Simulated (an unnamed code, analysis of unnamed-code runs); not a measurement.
# Charge state +1 of V_S (site 2) in SrAl2S4 (Cccm)

Aim: the structure, spin and electronic states of V_S (site 2) in SrAl2S4 (Cccm) with charge +1. The model is a cell of 126 host atoms with 1 S taken out.

Main program and level: unnamed code; plane-wave PAW DFT, PBEsol; relaxation and single points of a defect supercell at fixed charge in a uniform background.

## Step 1: The starting structure

The cell holds 125 atoms: 18 Sr, 36 Al and 71 S. Its edges and angles: a = 17.905 Å, b = 17.905 Å, c = 10.415 Å, α = 90.0°, β = 90.0°, γ = 120.6°. It derives from SrAl2S4 (space group Cccm). Nearest the centre at fractional (0.333, 0.500, 0.835): Al17 at 2.27 Å, Al60 at 2.27 Å, Sr58 at 3.11 Å, Sr16 at 3.11 Å, S68 at 3.44 Å, S27 at 3.45 Å, S82 at 3.45 Å, S21 at 3.75 Å. The cell carries charge +1.

Known beforehand: the electronic dielectric constant, (5.15, 4.65, 4.64), and the static one, (9.32, 8.46, 7.92), from a response run on this crystal (DFPT, PBEsol) at that run's own cell.

The cell's shortest repeat is 10.4 Å.

The total moment is held at 1 μB.

## Step 2: Relaxation, PBEsol

Random displacements of about 0.08 Å break the site symmetry at the start, so that the relaxation can reach a distorted minimum if there is one. Forces are taken at the zone centre alone. The cell holds 1 electron fewer than the neutral one, with a uniform background that keeps it neutral on the whole. The electron count is odd, so at least one spin is unpaired; this run locks the moment at 1 μB.

The input, qp1_M1.relax_smeared/input.yaml:

```yaml
crystal:
  lattice:
    - [2.95854282, -5.18340855, 0.0]
    - [2.95854282, 5.18340855, 0.0]
    - [0.0, 0.0, 10.41477452]
  atoms:
    - { symbol: Sr, position: [0.5, 0.5, 0.25] }
    - { symbol: Sr, position: [0.5, 0.5, 0.75] }
    - { symbol: Al, position: [0.76278122, 0.23962736, 0.0] }
    - { symbol: Al, position: [0.23721878, 0.76037264, 0.0] }
    - { symbol: Al, position: [0.76037264, 0.23721878, 0.5] }
    - { symbol: Al, position: [0.23962736, 0.76278122, 0.5] }
    - { symbol: S, position: [0.35272769, 0.18213433, 0.0] }
    - { symbol: S, position: [0.64727231, 0.81786567, 0.0] }
    - { symbol: S, position: [0.81786567, 0.64727231, 0.5] }
    - { symbol: S, position: [0.18213433, 0.35272769, 0.5] }
    - { symbol: S, position: [0.5, 0.0, 0.33486192] }
    - { symbol: S, position: [0.0, 0.5, 0.16513808] }
    - { symbol: S, position: [0.5, 0.0, 0.66513808] }
    - { symbol: S, position: [0.0, 0.5, 0.83486192] }
  supercell: [3, 3, 1]
  defects: [{ vacancy: 69 }]
total_charge: 1
basis:
  ecutwfc: 420
  xc_grid: 2
hamiltonian:
  xc: pbesol
kpoints:
  mp_grid: { grid: [1, 1, 1] }
magnetization:
  spin_polarized: true
  initial_magnetization: 1
  spin_locking: { lock_magnetization: hard }
scf:
  occupations: { method: fermi_dirac, width: 0.01 }
  max_iter: 60
output:
  forces: true
  charged_corrections: { epsilon: [5.15, 4.65, 4.64], static_epsilon: [9.32, 8.46, 7.92] }
relax:
  f_tol: 0.01
  max_steps: 80
  random_displacement: { amplitude: 0.08, seed: 7 }
checkpoint:
  write: "../qp1_M1.relax_smeared.run"
  compress: false
  write_wavefunctions: true
  write_every: 100000
```

Run with:

```
dft run input.yaml --threads 4 --pin off --max-ram 7536MiB --backend cpu --events-out ev --progress --plain --runs-dir out
```

Numbers of over 12 decimals in the logs are rounded to 6 here.

Output:

```text
[... repeated set-up lines and file paths are left out, and long positions are rounded to six places ...]
Engine: dft, x86_64-unknown-linux-gnu
Pseudopotentials: kind: paw
Pseudopotential: Sr, paw, valence charge 10, recommended cutoff 420 eV (normal), Sr.paw
Pseudopotential: Al, paw, valence charge 3, recommended cutoff 420 eV (normal), Al.paw
Pseudopotential: S, paw, valence charge 6, recommended cutoff 420 eV (normal), S.paw
Functional definition: PBEsol
  exchange = pbesol_x
  correlation = pbesol_c
Crystal: 125 atoms, lattice volume = 2874.853 Å³
Basis set: ecut = 420 eV, 56257 PW (Γ), exchange–correlation on 240×240×144 points (8 copies of the dense FFT grid, shifted against one another)
Bands: 482, of which v1, the nominal top of the filled ones, is band 357 counted from 1 (356 counted from 0)
Symmetry: 1 space group operations
k-points: 1
Non-local potential: Sr, projectors of the file, l = 0: 3, l = 1: 2, l = 2: 2
Non-local potential: Al, projectors of the file, l = 0: 2, l = 1: 2, l = 2: 1
Non-local potential: S, projectors of the file, l = 0: 2, l = 1: 2, l = 2: 2
PAW form: soft (Blöchl's): semilocal exchange-correlation on the pseudo side does not see the compensation charge
PAW frozen core: Sr, regenerated for the run's functional, and the local potential with it (the file was generated under x = pbe(κ = 0.804, μ = 0.219515), c = pbe(β = 0.066725))
PAW frozen core: Al, regenerated for the run's functional, and the local potential with it (the file was generated under x = pbe(κ = 0.804, μ = 0.219515), c = pbe(β = 0.066725))
PAW frozen core: S, regenerated for the run's functional, and the local potential with it (the file was generated under x = pbe(κ = 0.804, μ = 0.219515), c = pbe(β = 0.066725))
PAW one-centre angular grid: Sr, 110 points (default); XC on 64 Gauss nodes
PAW one-centre angular grid: Al, 110 points (default); XC on 64 Gauss nodes
PAW one-centre angular grid: S, 110 points (default); XC on 64 Gauss nodes
Initial density: superposition of atomic densities (chi_scale 0.1, normalization cell, long waves kept (reshape's long-wave potential 0.15 eV rms))
Starting moments: Σ|m| = 1 μB on 125 of 125 sites
Initial wavefunctions: pseudopotential atomic-orbital guess
Functional: x = pbesol(κ = 0.804, μ = 0.123457), c = pbesol(β = 0.046)
SCF iter   1: F=—  HF=-144781.053517 eV  |F-HF|=—  |Δ(HF+E_count)|=         —  Δρ=1.90e-2 (↑1.87e-2 ↓1.90e-2)  dr2=7.03e1  dr2_m=4.31e-2  M=1.000 μB ∫|m|=1.024 μB  β_m=0.30  ethr=3.10e-3  ⟨swp⟩=9.0  Hψ=5580  notcnv=0  defer=127
preconditioner: auto → Resta (q_TF=auto, 2.163 Å⁻¹)  ε∞=4.2  [insulator: Δε(μ)=1.218 eV  Ē_g=9.204 eV  σ=0.010 eV  W_gap=1.00  n_scr=498 (ndim 8)  ℏωp=16.5 eV  f_vac=0.000  D(μ)=0.00/eV (n_scr^D=0)  ε∞_Penn≈4.2]
spin=Collinear: Resta preconditioning applied to the charge; magnetization (m = ρ↑ − ρ↓) channel mixes plain (no charge-response kernel on spin).
SCF iter   2: F=—  HF=-144767.828888 eV  |F-HF|=—  |Δ(HF+E_count)|=    1.32e1  Δρ=1.35e-2 (↑1.34e-2 ↓1.35e-2)  dr2=3.63e1  dr2_m=2.48e-2  M=1.000 μB ∫|m|=1.025 μB  β_m=0.65  ethr=3.10e-3  ⟨swp⟩=4.0  Hψ=1805  notcnv=0  defer=238
SCF iter   3: F=—  HF=-144754.236536 eV  |F-HF|=—  |Δ(HF+E_count)|=    1.36e1  Δρ=2.26e-3 (↑2.26e-3 ↓2.26e-3)  dr2=6.98e-1  dr2_m=2.65e-4  M=1.000 μB ∫|m|=1.045 μB  β_m=0.82  ethr=3.10e-3  ⟨swp⟩=4.0  Hψ=1476  notcnv=0  defer=238
SCF iter   4: F=—  HF=-144754.324125 eV  |F-HF|=—  |Δ(HF+E_count)|=   8.76e-2  Δρ=4.44e-4 (↑4.44e-4 ↓4.41e-4)  dr2=4.50e-2  dr2_m=1.38e-5  M=1.000 μB ∫|m|=1.049 μB  β_m=0.90  ethr=9.78e-5  ⟨swp⟩=3.5  Hψ=1470  notcnv=0  defer=238
SCF iter   5: F=—  HF=-144754.361893 eV  |F-HF|=—  |Δ(HF+E_count)|=   3.78e-2  Δρ=1.57e-4 (↑1.57e-4 ↓1.54e-4)  dr2=7.34e-3  dr2_m=1.53e-6  M=1.000 μB ∫|m|=1.051 μB  β_m=0.95  ethr=6.32e-6  ⟨swp⟩=4.5  Hψ=1311  notcnv=0  defer=238
SCF iter   6: F=—  HF=-144754.375019 eV  |F-HF|=—  |Δ(HF+E_count)|=   1.31e-2  Δρ=6.56e-5 (↑6.46e-5 ↓6.56e-5)  dr2=1.33e-3  dr2_m=6.58e-7  M=1.000 μB ∫|m|=1.049 μB  β_m=0.97  ethr=1.03e-6  ⟨swp⟩=4.0  Hψ=1314  notcnv=0  defer=238
SCF iter   7: F=—  HF=-144754.377153 eV  |F-HF|=—  |Δ(HF+E_count)|=   2.13e-3  Δρ=2.28e-5 (↑2.28e-5 ↓2.20e-5)  dr2=1.27e-4  dr2_m=1.40e-7  M=1.000 μB ∫|m|=1.049 μB  β_m=0.98  ethr=1.87e-7  ⟨swp⟩=3.0  Hψ=1545  notcnv=0  defer=238
SCF iter   8: F=—  HF=-144754.377400 eV  |F-HF|=—  |Δ(HF+E_count)|=   2.47e-4  Δρ=7.40e-6 (↑7.28e-6 ↓7.40e-6)  dr2=1.40e-5  dr2_m=1.44e-8  M=1.000 μB ∫|m|=1.049 μB  β_m=0.97  ethr=1.78e-8  ⟨swp⟩=2.0  Hψ=1362  notcnv=0  defer=238
SCF iter   9: F=-144754.377414 eV  HF=-144754.377414 eV  |F-HF|=2.60e-7  |Δ(HF+E_count)|=   1.42e-5  Δρ=2.33e-6 (↑2.33e-6 ↓2.12e-6)  dr2=1.00e-6  dr2_m=4.09e-9  M=1.000 μB ∫|m|=1.049 μB  ethr=3.51e-10  ⟨swp⟩=4.0  Hψ=2950  notcnv=0
SCF 1 converged in 9 iterations: F = -144754.377414 eV  dr2 = 1.00e-6
  greatest PAW one-centre occupation: 0.986 electrons in one spin orbital (limit 2), on the Sr atom at site 15 (counted from 0), in its partial waves of l = 0
relax step   1: F+E_penalty+E_count = -144754.37741442 eV  Δ(F+E_penalty+E_count) = +0.000e0 eV  max|allowed force component| = 1.896e0 eV/Å  Δτ_max = 0.0000 Å  (9 SCF iters, dr2 threshold 2.50e-6 eV, accepted)
[... the SCF cycles and remarks between the steps are left out from here to the last step ...]
relax step   2: F+E_penalty+E_count = -144757.15963512 eV  Δ(F+E_penalty+E_count) = -2.782e0 eV  max|allowed force component| = 8.356e-1 eV/Å  Δτ_max = 0.1997 Å  (7 SCF iters, dr2 threshold 1.00e-4 eV, accepted)
relax step   3: F+E_penalty+E_count = -144757.73912913 eV  Δ(F+E_penalty+E_count) = -5.795e-1 eV  max|allowed force component| = 8.983e-2 eV/Å  Δτ_max = 0.1472 Å  (6 SCF iters, dr2 threshold 4.36e-5 eV, accepted)
relax step   4: F+E_penalty+E_count = -144757.75005763 eV  Δ(F+E_penalty+E_count) = -1.093e-2 eV  max|allowed force component| = 3.592e-2 eV/Å  Δτ_max = 0.0396 Å  (6 SCF iters, dr2 threshold 5.04e-7 eV, accepted)
SCF iter   1: F=—  HF=-144757.753817 eV  |F-HF|=—  |Δ(HF+E_count)|=         —  Δρ=1.59e-4 (↑1.57e-4 ↓1.59e-4)  dr2=3.73e-3  dr2_m=7.53e-6  M=1.000 μB ∫|m|=1.045 μB  β_m=0.30  ethr=5.28e-6  ⟨swp⟩=6.0  Hψ=2559  notcnv=0  defer=239
SCF iter   2: F=—  HF=-144757.753382 eV  |F-HF|=—  |Δ(HF+E_count)|=   4.35e-4  Δρ=1.13e-4 (↑1.11e-4 ↓1.13e-4)  dr2=1.68e-3  dr2_m=4.03e-6  M=1.000 μB ∫|m|=1.045 μB  β_m=0.62  ethr=5.22e-7  ⟨swp⟩=1.0  Hψ=1110  notcnv=0  defer=239
SCF iter   3: F=—  HF=-144757.752992 eV  |F-HF|=—  |Δ(HF+E_count)|=   3.89e-4  Δρ=1.98e-5 (↑1.97e-5 ↓1.98e-5)  dr2=3.51e-5  dr2_m=1.24e-7  M=1.000 μB ∫|m|=1.045 μB  β_m=0.70  ethr=2.36e-7  ⟨swp⟩=2.0  Hψ=1403  notcnv=0  defer=239
SCF iter   4: F=—  HF=-144757.753072 eV  |F-HF|=—  |Δ(HF+E_count)|=   7.90e-5  Δρ=4.80e-6 (↑4.75e-6 ↓4.80e-6)  dr2=3.41e-6  dr2_m=1.36e-8  M=1.000 μB ∫|m|=1.045 μB  β_m=0.76  ethr=4.92e-9  ⟨swp⟩=2.0  Hψ=1373  notcnv=0  defer=239
SCF iter   5: F=—  HF=-144757.753073 eV  |F-HF|=—  |Δ(HF+E_count)|=   1.24e-6  Δρ=1.38e-6 (↑1.36e-6 ↓1.38e-6)  dr2=3.14e-7  dr2_m=1.14e-9  M=1.000 μB ∫|m|=1.045 μB  β_m=0.88  ethr=4.79e-10  ⟨swp⟩=2.5  Hψ=1153  notcnv=0  defer=239
SCF iter   6: F=-144757.753073 eV  HF=-144757.753073 eV  |F-HF|=1.16e-10  |Δ(HF+E_count)|=   2.82e-7  Δρ=5.11e-7 (↑5.11e-7 ↓5.07e-7)  dr2=7.88e-8  dr2_m=9.86e-11  M=1.000 μB ∫|m|=1.045 μB  ethr=1.40e-11  ⟨swp⟩=4.0  Hψ=2673  notcnv=0
SCF 5 converged in 6 iterations: F = -144757.753073 eV  dr2 = 7.88e-8
relax step   5: F+E_penalty+E_count = -144757.75307306 eV  Δ(F+E_penalty+E_count) = -3.015e-3 eV  max|allowed force component| = 5.910e-3 eV/Å  Δτ_max = 0.0145 Å  (6 SCF iters, accepted)
NSCF: frozen V_eff on 1 k-points
the band table was solved once a step of the walk had ended and its energy, with any forces and stress, was formed, with the checks that follow a solve (4253 applications of the Hamiltonian). They found nothing against the state; [...]
SCF converged after 6 iterations
Stability checked in part: among states of this total moment the steps that led to this state did not find it unstable. No probe was made; neither looks for a lower state of another moment (fixed_total_moment; see scf.lower_state_search)
Magnetization: 1.0000 μB (357.0000 up, 356.0000 down)
Absolute magnetization: 1.0479 μB (∫|ρ↑−ρ↓|, with the PAW one-centre terms)
Spin contamination: 0.0029 ħ² per cell (⟨S²⟩ above its minimum at these occupations)
Per-site moments (μB) at R_I (Å): [(0.000701936, 1.264094), (5.037032399586421e-6, 1.258091), (-1.4625155052117057e-5, 0.927779), [... 122 left out ...]
Free energy (F): -144757.753073 eV
Harris-Foulkes:  -144757.753073 eV  (|F-HF|=1.16e-10)
Internal energy: -144757.753073 eV  (E = F + TS)
E sigma→0 (E₀):  -144757.753073 eV
Fermi energy:    5.551206 (↑ 6.305887, ↓ 5.196730) eV
--- Per-component energies (eV) ---
  E_band       = -2246.403990
  E_kinetic    = 12895.321812
  E_local      = -23423.250812  (includes V_loc(G=0)·N_el)
  E_nonlocal   = 6048.757260
  E_hartree    = 6840.227669
  E_xc         = -11371.933850
  E_vxc        = -10211.083472  (∫ρ·V_xc dr)
  E_paw        = -105451.665835  (= ΣΔE_a)
  E_vpaw       = -1236.605707  (= ΣTr[D̂ρ^β])
  E_aug_tail   = -0.000001  (compensation charges beyond the density's cutoff)
  E_ewald      = -30302.714975
  E_core_change = 7.505659  (= ΣΔE_core)
  E_smearing   = -0.000000  (= −TS)
  E_closure    = -0.000000  (closes the sum)
  E_deformation_potential = 12.207693  (in the stress; not in F)
  Σ components = -144757.753073   (vs F -144757.753073, Δ=0.00e0)
--- Forces (eV/Å), atoms counted from 1 ---
  atom   1  Sr     0.00066635    -0.00247640     0.00058739
  atom   2  Sr    -0.00253948    -0.00344940     0.00030639
  [... 13 atoms left out ...]
  atom  16  Sr    -0.00067676     0.00156936     0.00400146
  atom  17  Al     0.00032309     0.00289983    -0.00096407
  [... 1 atom left out ...]
  atom  19  Al    -0.00501212     0.00410368    -0.00590977
  [... 1 atom left out ...]
  atom  21  S      0.00186144     0.00056537     0.00228353
  [... 5 atoms left out ...]
  atom  27  S      0.00309259     0.00002756     0.00043503
  [... 30 atoms left out ...]
  atom  58  Sr     0.00078848    -0.00067346     0.00304853
  [... 1 atom left out ...]
  atom  60  Al     0.00050742     0.00005051    -0.00270713
  [... 3 atoms left out ...]
  atom  64  S     -0.00025435    -0.00279818     0.00128952
  [... 3 atoms left out ...]
  atom  68  S     -0.00072588    -0.00175241    -0.00359434
  [... 13 atoms left out ...]
  atom  82  S     -0.00127645    -0.00260249    -0.00206419
  [... 43 atoms left out ...]
  max |Σ_I F_I| component: 2.64e-5 eV/Å
--- Charged-cell corrections in eV (Makov–Payne, q = +1.000 e, ε = [9.320, 8.460, 7.920]) ---
  F (periodic)     = -144757.753073  (uncorrected; the corrections below are reported, never added to it)
  E_corr1          = +0.159837  (monopole, q²α_M/2ε̄L, of the cell on which ε is isotropic)
  F Makov-Payne    = -144757.593236  (F + E_corr1; no measured alignment; for a localised charge, not one spread in a band: unchecked)
  no potential alignment in this run, which stands beside a crystal: run the host's input off dft write-host-input, and read the two finished runs by dft place-levels (neither reads a slab, a wire or a sheet, whose cell leaves a vacuum)
--- Band table (eV) ---
  k-point 0 ↑: bands = ["-29.3216", "-29.3197", "-29.2206", "-29.2180", [... 474 left out ...] "10.6016", "10.6629", "10.7309", "10.7386"]
  k-point 0 ↓: bands = ["-29.3194", "-29.3175", "-29.2205", "-29.2179", [... 474 left out ...] "10.6366", "10.6810", "10.7372", "10.7465"]
--- Relaxed structure (5 steps of the walk, 5 accepted, 0 SCFs on fresh bases) ---
  F+E_penalty+E_count = -144757.75307306 eV   max|allowed force component| = 5.910e-3 eV/Å
  atoms:
    - { symbol: Sr, position: [0.166498, 0.165920, 0.251223] }
    - { symbol: Sr, position: [0.166707, 0.165333, 0.748589] }
    [... 13 atoms left out ...]
    - { symbol: Sr, position: [0.156726, 0.497327, 0.745827] }
    - { symbol: Al, position: [0.254674, 0.413034, 0.014368] }
    [... 1 atom left out ...]
    - { symbol: Al, position: [0.253596, 0.412826, 0.502246] }
    [... 1 atom left out ...]
    - { symbol: S, position: [0.121357, 0.396967, -0.002084] }
    [... 5 atoms left out ...]
    - { symbol: S, position: [0.167897, 0.335476, 0.668628] }
    [... 30 atoms left out ...]
    - { symbol: Sr, position: [0.510235, 0.502944, 0.745829] }
    [... 1 atom left out ...]
    - { symbol: Al, position: [0.412238, 0.587275, 0.014393] }
    [... 3 atoms left out ...]
    - { symbol: S, position: [0.545531, 0.603313, -0.002074] }
    [... 3 atoms left out ...]
    - { symbol: S, position: [0.333452, 0.500162, 0.176619] }
    [... 13 atoms left out ...]
    - { symbol: S, position: [0.498920, 0.664749, 0.668643] }
    [... 43 atoms left out ...]
```

Wall time 3.4 min (4 threads of Intel Xeon 6975P-C (Granite Rapids), shared host); peak memory 6.1 GiB; 13 min of CPU time.

Relaxation path:

```tsv
step	energy less that of the first step (eV)	largest force component (eV/Å)
1	0.0000	1.8956
2	-2.7822	0.8356
3	-3.3617	0.0898
4	-3.3726	0.0359
5	-3.3757	0.0059
```

The atoms that moved most (Å, from the sites as typed, ahead of the random displacement, the mean shift of all atoms taken out):

```tsv
atom	dx	dy	dz	length
Sr58	0.115	-0.113	-0.044	0.167
Sr16	-0.114	0.113	-0.044	0.167
Al60	0.000	0.010	0.149	0.150
Al17	0.000	-0.009	0.149	0.149
S68	0.000	0.001	0.119	0.119
Sr15	-0.016	0.054	0.033	0.065
Sr57	0.016	-0.054	0.032	0.065
S64	-0.057	0.014	-0.022	0.063
```

The largest force component ends at 0.0059 eV/Å, within the tolerance of 0.01 eV/Å. The energy fell by 3.38 eV, counted from the randomly displaced start.

Neighbours of the ideal centre at the end:

```tsv
atom	distance (Å)
Al17	2.382
Al60	2.385
Sr16	3.272
Sr58	3.275
S27	3.402
S82	3.405
S68	3.559
S21	3.684
S64	3.687
```

[end of part 1 of 2]

[Logs are printed without paths, hosts, clocks, repeated set-up lines and the standing remarks that a program may print on its own settings, such as how far it seeks lower states.]

[Hosts, paths, dates, database ids (printed as entryN), source tags and the programs' standing remarks are cut or masked in the printed files.]

[A defect's name tells the site on which it was built; relaxed atoms can leave that site.]

[For some hosts the program warned that the k-mesh of the response run may be too coarse for force constants and the static dielectric constant; such warnings are not shown here.]
